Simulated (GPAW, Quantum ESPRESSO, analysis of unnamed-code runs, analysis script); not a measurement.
# Where Si_Ga puts its levels in GaN (F-43m) (GPAW)

At which Fermi levels does Si_Ga in GaN (F-43m) change its charge? Model: a cell of 54 host atoms with 1 Ga taken out and 1 Si put in.

Method: GPAW plane-wave PAW DFT, PBEsol, in GPAW 26.7.0.

## Step 1: The structure

The cell holds 54 atoms: 26 Ga, 27 N and 1 Si. Its edges and angles: a = 9.536 Å, b = 9.536 Å, c = 9.536 Å, α = 60.0°, β = 60.0°, γ = 60.0°. It derives from GaN (space group F-43m). Nearest the centre at fractional (0.333, 0.667, 0.667): Si35 at 0.00 Å, N34 at 1.95 Å, N30 at 1.95 Å, N18 at 1.95 Å, N36 at 1.95 Å, Ga47 at 3.18 Å, Ga23 at 3.18 Å, Ga31 at 3.18 Å.

As a file:

```xyz
54
Lattice="0.0000 6.7431 6.7431 6.7431 0.0000 6.7431 6.7431 6.7431 0.0000" Properties=species:S:1:pos:R:3 pbc="T T T"
Ga    0.0000    0.0000    0.0000
N     1.1239    1.1239    1.1239
Ga    2.2477    2.2477    0.0000
N     3.3716    3.3716    1.1239
Ga    4.4954    4.4954    0.0000
N     5.6193    5.6193    1.1239
Ga    2.2477    0.0000    2.2477
N     3.3716    1.1239    3.3716
Ga    4.4954    2.2477    2.2477
N     5.6193    3.3716    3.3716
Ga    6.7431    4.4954    2.2477
N     7.8670    5.6193    3.3716
Ga    4.4954    0.0000    4.4954
N     5.6193    1.1239    5.6193
Ga    6.7431    2.2477    4.4954
N     7.8670    3.3716    5.6193
Ga    8.9908    4.4954    4.4954
N    10.1147    5.6193    5.6193
Ga    0.0000    2.2477    2.2477
N     1.1239    3.3716    3.3716
Ga    2.2477    4.4954    2.2477
N     3.3716    5.6193    3.3716
Ga    4.4954    6.7431    2.2477
N     5.6193    7.8670    3.3716
Ga    2.2477    2.2477    4.4954
N     3.3716    3.3716    5.6193
Ga    4.4954    4.4954    4.4954
N     5.6193    5.6193    5.6193
Ga    6.7431    6.7431    4.4954
N     7.8670    7.8670    5.6193
Ga    4.4954    2.2477    6.7431
N     5.6193    3.3716    7.8670
Ga    6.7431    4.4954    6.7431
N     7.8670    5.6193    7.8670
Si    8.9908    6.7431    6.7431
N    10.1147    7.8670    7.8670
Ga    0.0000    4.4954    4.4954
N     1.1239    5.6193    5.6193
Ga    2.2477    6.7431    4.4954
N     3.3716    7.8670    5.6193
Ga    4.4954    8.9908    4.4954
N     5.6193   10.1147    5.6193
Ga    2.2477    4.4954    6.7431
N     3.3716    5.6193    7.8670
Ga    4.4954    6.7431    6.7431
N     5.6193    7.8670    7.8670
Ga    6.7431    8.9908    6.7431
N     7.8670   10.1147    7.8670
Ga    4.4954    4.4954    8.9908
N     5.6193    5.6193   10.1147
Ga    6.7431    6.7431    8.9908
N     7.8670    7.8670   10.1147
Ga    8.9908    8.9908    8.9908
N    10.1147   10.1147   10.1147
```

The host's dielectric constants go in as inputs: 6.01 for the electrons alone, 10.54 with the ions, from a response run on this crystal (DFPT, PBEsol, ph.x of Quantum ESPRESSO) at that run's own cell.

The cell's shortest repeat is 9.5 Å.

## Step 2: GPAW: the charge states

Each charge needs its own total energy at its own relaxed structure. GPAW starts from the structures that Quantum ESPRESSO relaxed in the same cell. A uniform background keeps charged cells neutral.

Method: GPAW plane-wave PAW DFT, PBEsol. One state in full; the table below says how the others differ.

run.py

```python
import numpy as np
from ase.io import read, write
from ase.parallel import parprint, world
from gpaw import GPAW, PW
from gpaw import setup_paths
from ase.optimize import BFGS

setup_paths.insert(0, '.')
atoms = read('POSCAR')
calc = GPAW(mode=PW(550),
            xc='PBEsol',
            kpts=[[0.25, 0.25, 0.25]],
            charge=1,
            occupations={'name': 'fermi-dirac', 'width': 0.001},
            nbands=116,
            convergence={'density': 1e-05, 'forces': 0.001},
            maxiter=150,
            symmetry='off',
            txt='gpaw.txt')
atoms.calc = calc
opt = BFGS(atoms, trajectory='relax.traj', logfile='-')
done = opt.run(fmax=0.025, steps=80)
parprint('Converged:', done)
energy = atoms.get_potential_energy()
forces = atoms.get_forces()
parprint(f'Energy: {energy:.6f} eV, largest force {np.linalg.norm(forces, axis=1).max():.4f} eV/A')
calc.write('gs.gpw')
write('final.xyz', atoms)
for s in range(calc.get_number_of_spins()):
    parprint('Levels (eV), spin', s, calc.get_eigenvalues(kpt=0, spin=s)[-16:].round(3))
field = calc.get_electrostatic_potential()
if world.rank == 0:
    np.save('potential.npy', field)
field = calc.get_pseudo_density()
if world.rank == 0:
    np.save('density.npy', field)
```

POSCAR

```
Ga N  Ga N  Ga N  Ga N  Ga N  Ga N  Ga N  Ga N  Ga N  Ga N  Ga N  Ga N  Ga N  Ga N  Ga N  Ga N  Ga N  Si N  Ga N  Ga N  Ga N  Ga N  Ga N  Ga N  Ga N  Ga N  Ga N 
 1.0000000000000000
     0.0000000000000000    6.7431053181982090    6.7431053181982090
     6.7431053181982090    0.0000000000000000    6.7431053181982090
     6.7431053181982090    6.7431053181982090    0.0000000000000000
 Ga  N   Ga  N   Ga  N   Ga  N   Ga  N   Ga  N   Ga  N   Ga  N   Ga  N   Ga  N   Ga  N   Ga  N   Ga  N   Ga  N   Ga  N   Ga  N   Ga  N   Si  N   Ga  N   Ga  N   Ga  N   Ga  N   Ga  N   Ga  N   Ga  N   Ga  N   Ga  N  
   1   1   1   1   1   1   1   1   1   1   1   1   1   1   1   1   1   1   1   1   1   1   1   1   1   1   1   1   1   1   1   1   1   1   1   1   1   1   1   1   1   1   1   1   1   1   1   1   1   1   1   1   1   1
Direct
 -0.0006535758236284  0.0000365204801356  0.0012896737831825
  0.0830986327472409  0.0830719826835816  0.0838041468468794
[... 2 atom lines left out ...]
  0.0016894719175988  0.0005064268882969  0.6662761460189622
[... 11 atom lines left out ...]
  0.0015439207479386  0.6652347085754916  0.6659365081639981
  0.1031438620968691  0.7429220024330000  0.7443823845280305
[... 2 atom lines left out ...]
  0.3317180766496312  0.0003331455065660  0.3361026223493018
[... 1 atom line left out ...]
  0.3320306146948335  0.0003469533945374  0.6658855082441093
[... 6 atom lines left out ...]
  0.4099495728167753  0.4360561809184921  0.7442309016932507
[... 2 atom lines left out ...]
  0.3316737717479958  0.6650563791105587  0.3355497461851451
  0.4097296389150495  0.7428100254738244  0.4374795829491372
  0.3329533231668735  0.6658547942576860  0.6672725935468310
  0.4094760808119450  0.7423871240924786  0.7436003761906402
[... 14 atom lines left out ...]
  0.6673319070422427  0.6646620478379319  0.3362201638238829
[... 1 atom line left out ...]
  0.6673586105938497  0.6649103002005283  0.6662322540016264
  0.7500601322886297  0.7495509145107763  0.7504998645838389
```

Launch:

```console
$ gpaw-setup -f PBEsol Ga N Si
$ OMP_NUM_THREADS=1 mpirun -n 4 gpaw python run.py > stdout
```

The log of the run:

```text
[shortened: banners, details of potentials and solvers, and blank lines are left out]
Input parameters:
  mode=PW(ecut=550.0),
  charge=1,
  convergence={'density': 1e-05, 'forces': 0.001},
  kpts=KPoints(kpts=array([[0.25, 0.25, 0.25]])),
  maxiter=150,
  nbands=116,
  occupations=Occupations(name='fermi-dirac', width=0.001),
  symmetry=Symmetry(point_group=False, time_reversal=False),
  xc=XC(name='PBEsol')
Atoms  # Å, Bohr magnetons
|    | symbol |         x |         y |         z |    initial magnetic moments |
|  0 |     Ga |  0.008943 |  0.004289 | -0.004161 | ( 0.0000,  0.0000,  0.0000) |
[...]
Unit cell  # Å
| periodic |        x |        y |        z |  lengths |    angles |
|      yes | 0.000000 | 6.743105 | 6.743105 | 9.536191 | 60.000000 |
|      yes | 6.743105 | 0.000000 | 6.743105 | 9.536191 | 60.000000 |
|      yes | 6.743105 | 6.743105 | 0.000000 | 9.536191 | 60.000000 |
Number of symmetries: 1
|   | kind |            matrix            |
| 0 |  E   |  1, 0, 0,  0, 1, 0,  0, 0, 1 |
BZ-sampling:
  Number of BZ points: 1
  Number of IBZ points: 1
K-points  # in reciprocal-cell coordinates
|   |                                coordinates |     weight |
| 0 | (  0.25000000,   0.25000000,   0.25000000) | 1.00000000 |
Plane wave coefficients: 17940
Cutoff: 550.0 eV
Spin-components: 1 (collinear spins)
Bands:           116
Projectors:      270
Spin-degeneracy: 2
Datatype:        complex128
Density:
  Valence electrons: 217.0
  Components: 1
  Grid points: [54 54 54]
  Charge: 1.0  # |e|
Potential:
  Grid points: [54 54 54]
species:
  Ga:
    valence: 3
[...]
|iter:   2| | -385.860205 | -1.34 | -0.57 |      |
|iter:   3| | -350.048824 | +0.12 | -0.62 |      |
|iter:   4| | -350.477569 | -1.41 | -1.29 |      |
[...]
|iter:  12| | -350.458478c| -7.02 | -4.87 |      |
|iter:  13| | -350.458478c| -7.84c| -4.88 |      |
|iter:  14| | -350.458478c| -7.83c| -5.32c|      |
|iter:  15| | -350.458478c| -8.06c| -5.77c|-3.80c|
Converged in 15 steps
[...]
Energy contributions relative to reference atoms: (reference = -1421678.209366)
Energy contributions:
  Kinetic:         789.794325
  Coulomb:        -693.144075
  Zero:              0.387929
  External:          0.000000
  Xc:             -447.496657
  Entropy:          -0.000000
[...]
Free energy:    -350.458478
  Extrapolated:   -350.458478
[...]
Fermi level: 6.373
[...]
| band index |      eig [eV] | occ [0-2] |
|          0 |        -9.617 |     2.000 |
[...]
Gap: 2.480 eV
[...]
Forces  # eV/Ang
|        x |        y |        z |
| -0.01514 | -0.00086 | -0.00241 |  # Ga   0
[...]
SCF iterations
|iter     | |      energy | eigst |  dens |force |
[...]
Converged in 9 steps
[...]
Energy contributions relative to reference atoms: (reference = -1421678.209366)
Energy contributions:
  Kinetic:         787.981606
  Coulomb:        -691.459612
  Zero:              0.382734
  External:          0.000000
  Xc:             -447.377678
  Entropy:          -0.000000
[...]
Free energy:    -350.472951
  Extrapolated:   -350.472951
[...]
Fermi level: 6.373
[...]
| band index |      eig [eV] | occ [0-2] |
|          0 |        -9.663 |     2.000 |
[...]
Gap: 2.466 eV
[...]
Forces  # eV/Ang
|        x |        y |        z |
| -0.00334 | -0.00001 |  0.00066 |  # Ga   0
[key lines of the parts left out:]
dipole moment: (-126.833710, -158.903277, 42.774456)  # |e|*Ang
```

Elapsed: 2.2 min, on 4 MPI ranks of Arm Neoverse V2, shared host; peak memory 1.4 GiB.

The runs, on 4 MPI ranks of Arm Neoverse V2, shared host:

| charge | moment held (μB) | k-points | occupations | outcome | force calls | largest force component (eV/Å) | time |
| --- | --- | --- | --- | --- | --- | --- | --- |
| +1 | no spin | one point at (¼, ¼, ¼) | 0.001 eV wide | converged | 5 | 0.0090 | 2.2 min |
| +1 | no spin | 2×2×2 shifted by half a step | 0.001 eV wide | converged | 1 | 0.15 | 13 min |
| 0 | 1 | one point at (¼, ¼, ¼) | 0.001 eV wide | converged | 5 | 0.0093 | 4.6 min |
| 0 | 1 | 2×2×2 shifted by half a step | 0.001 eV wide | converged | 1 | 0.13 | 15 min |

## Step 3: Corrections and levels

A charged cell interacts with its periodic copies and the background. The energy of a point charge, screened by the host's static dielectric constant, removes the leading part. The potential at far atoms (Gaussian weight of 0.7 Å), less the host's and less the model's, gives a shift, which enters times the charge.

The host is the defect-free supercell at the same k-points; band edges come from the unit cell, dense mesh. Chemical potentials: Ga (alpha-Ga (Cmce)), N (N2 molecule) and Si (diamond), in the same program.

GPAW, by state, in eV:

| charge | moment (μB) | energy over the host, electrons at the valence top | point-charge term | shift at far sites | its spread | correction |
| --- | --- | --- | --- | --- | --- | --- |
| +1 | 0 | -5.653 | 0.232 | 0.018 | 0.020 | 0.251 |
| 0 | 1 | -2.548 | 0.000 | 0.101 | 0.017 | 0.000 |

Potentials at atomic sites for charge +1, some of the atoms:

| atom | distance from the model charge, at the starting site (Å) | potential less the host's (eV) | point-charge model (eV) |
| --- | --- | --- | --- |
| N36 | 1.770 | -0.494 | -0.322 |
| N30 | 1.783 | -0.518 | -0.317 |
| Ga23 | 3.166 | -0.015 | -0.015 |
| Ga53 | 3.169 | -0.015 | -0.015 |
| Ga31 | 3.171 | -0.015 | -0.015 |
| Ga25 | 3.175 | -0.019 | -0.014 |
| N52 | 3.722 | 0.032 | 0.034 |
| N6 | 3.725 | 0.032 | 0.034 |
| N48 | 3.728 | 0.032 | 0.035 |
| N8 | 3.733 | 0.035 | 0.035 |
| Ga45 | 4.502 | 0.127 | 0.078 |
| Ga43 | 4.507 | 0.127 | 0.079 |
| N32 | 4.895 | 0.095 | 0.065 |
| N54 | 4.898 | 0.095 | 0.065 |
| Ga27 | 5.501 | 0.119 | 0.078 |
| Ga15 | 5.502 | 0.119 | 0.078 |
| N38 | 5.834 | 0.081 | 0.096 |
| N40 | 5.837 | 0.080 | 0.096 |

Levels between the charges obtained, the lowest state of each, in eV from the valence top:

| level | corrected | uncorrected |
| --- | --- | --- |
| (+1/0) | 2.854 | 3.105 |

Limit set by the element alone; other compounds of these elements are not counted. Chemical potentials from the elements' reference states: Ga 0.00 eV, N -0.99 eV, Si 0.00 eV. Formation energy by charge state (Ga-rich; gap 1.77 eV):

| charge | at valence top (eV) | at conduction bottom (eV) | correction included (eV) |
| --- | --- | --- | --- |
| +1 | -3.01 | -1.24 | 0.25 |
| 0 | -0.16 | -0.16 | 0.00 |

```tsv
Fermi level (eV)	lowest formation energy (eV)
0.00	-3.01
0.16	-2.85
0.32	-2.69
0.48	-2.53
0.64	-2.37
0.80	-2.21
0.97	-2.04
1.13	-1.88
1.29	-1.72
1.45	-1.56
1.61	-1.40
1.77	-1.24
```

Limit set by the element alone; other compounds of these elements are not counted. Chemical potentials from the elements' reference states: N 0.00 eV, Ga -0.99 eV, Si 0.00 eV. Formation energy by charge state (N-rich; gap 1.77 eV):

| charge | at valence top (eV) | at conduction bottom (eV) | correction included (eV) |
| --- | --- | --- | --- |
| +1 | -4.00 | -2.23 | 0.25 |
| 0 | -1.15 | -1.15 | 0.00 |

(Fermi level (eV), lowest formation energy (eV)): (0.00, -4.00), (0.16, -3.84), (0.32, -3.68), (0.48, -3.52), (0.64, -3.36), (0.80, -3.20), (0.97, -3.04), (1.13, -2.88), (1.29, -2.71), (1.45, -2.55), (1.61, -2.39), (1.77, -2.23)

## Step 4: Outcome

```json
{
 "gap of the host": "1.77 eV",
 "formation energy at charge plus 1, Fermi level at the valence top, the exchanged atoms from their elements": "-3.01 eV"
}
```

In words: With GPAW, Si_Ga has no stable level inside the gap between charges 0 and +1 (the lowest state changes at (+1/0) 2.85 eV), in a gap of 1.77 eV. The largest correction, 0.251 eV at charge +1, is 0.232 eV from the point charge and 0.018 eV from the shift. Of the steps between neighbouring charges, (+1/0) (2.85 eV) lies outside the gap. Where such a step puts a carrier into a host band, it costs more at these k-points than at the band edge (no band-filling term is applied), and its value means little; where the carrier stays bound, the too small gap or a large relaxation puts the step outside. At charge 0 the farther half of the atoms holds 46 % of the site moments, so the unpaired carrier is spread over the cell. At charge 0 the highest filled level, taken at these k-points, reaches the height of the host's conduction bottom or passes it, so a bound state there is at best a resonance with the band. At the relaxations' single k-point the defect-free supercell missed the unit cell's energy by 0.08 eV an atom, so the energies were taken again on a 2×2×2 mesh, where forces reach 0.15 eV/Å: the structures are not quite minima there. Under Ga-rich conditions the lowest formation energy of the charges run is negative for Fermi levels from 0.00 to 1.77 eV. Under N-rich conditions the lowest formation energy of the charges run is negative for Fermi levels from 0.00 to 1.77 eV. The foreign element is taken from its own standard phase; compounds that it forms with the host's elements would lower its chemical potential, for oxides and fluorides by several eV, and raise these energies as much, so the negative values may come from the reference alone. Where the chemical potentials rest on the N2 molecule, as in the limit rich in that element, it is taken at 0 K, with no correction of the binding and no zero-point energy. Limits: PBEsol makes the gap too small and tends to spread out bound carriers; force components of up to 0.15 eV/Å remain in a run at the final settings.

[Logs are printed without paths, hosts, clocks, repeated set-up lines and the standing remarks that a program may print on its own settings, such as how far it seeks lower states.]

[Hosts, paths, dates, database ids (printed as entryN), source tags and the programs' standing remarks are cut or masked in the printed files.]

[Where a table of states has a column of steps, it counts the stored structures, which are thinned; the runs took as many ionic steps or more.]

[For some hosts the program warned that the k-mesh of the response run may be too coarse for force constants and the static dielectric constant; such warnings are not shown here.]

[This study's Quantum ESPRESSO runs used version 7.5.]
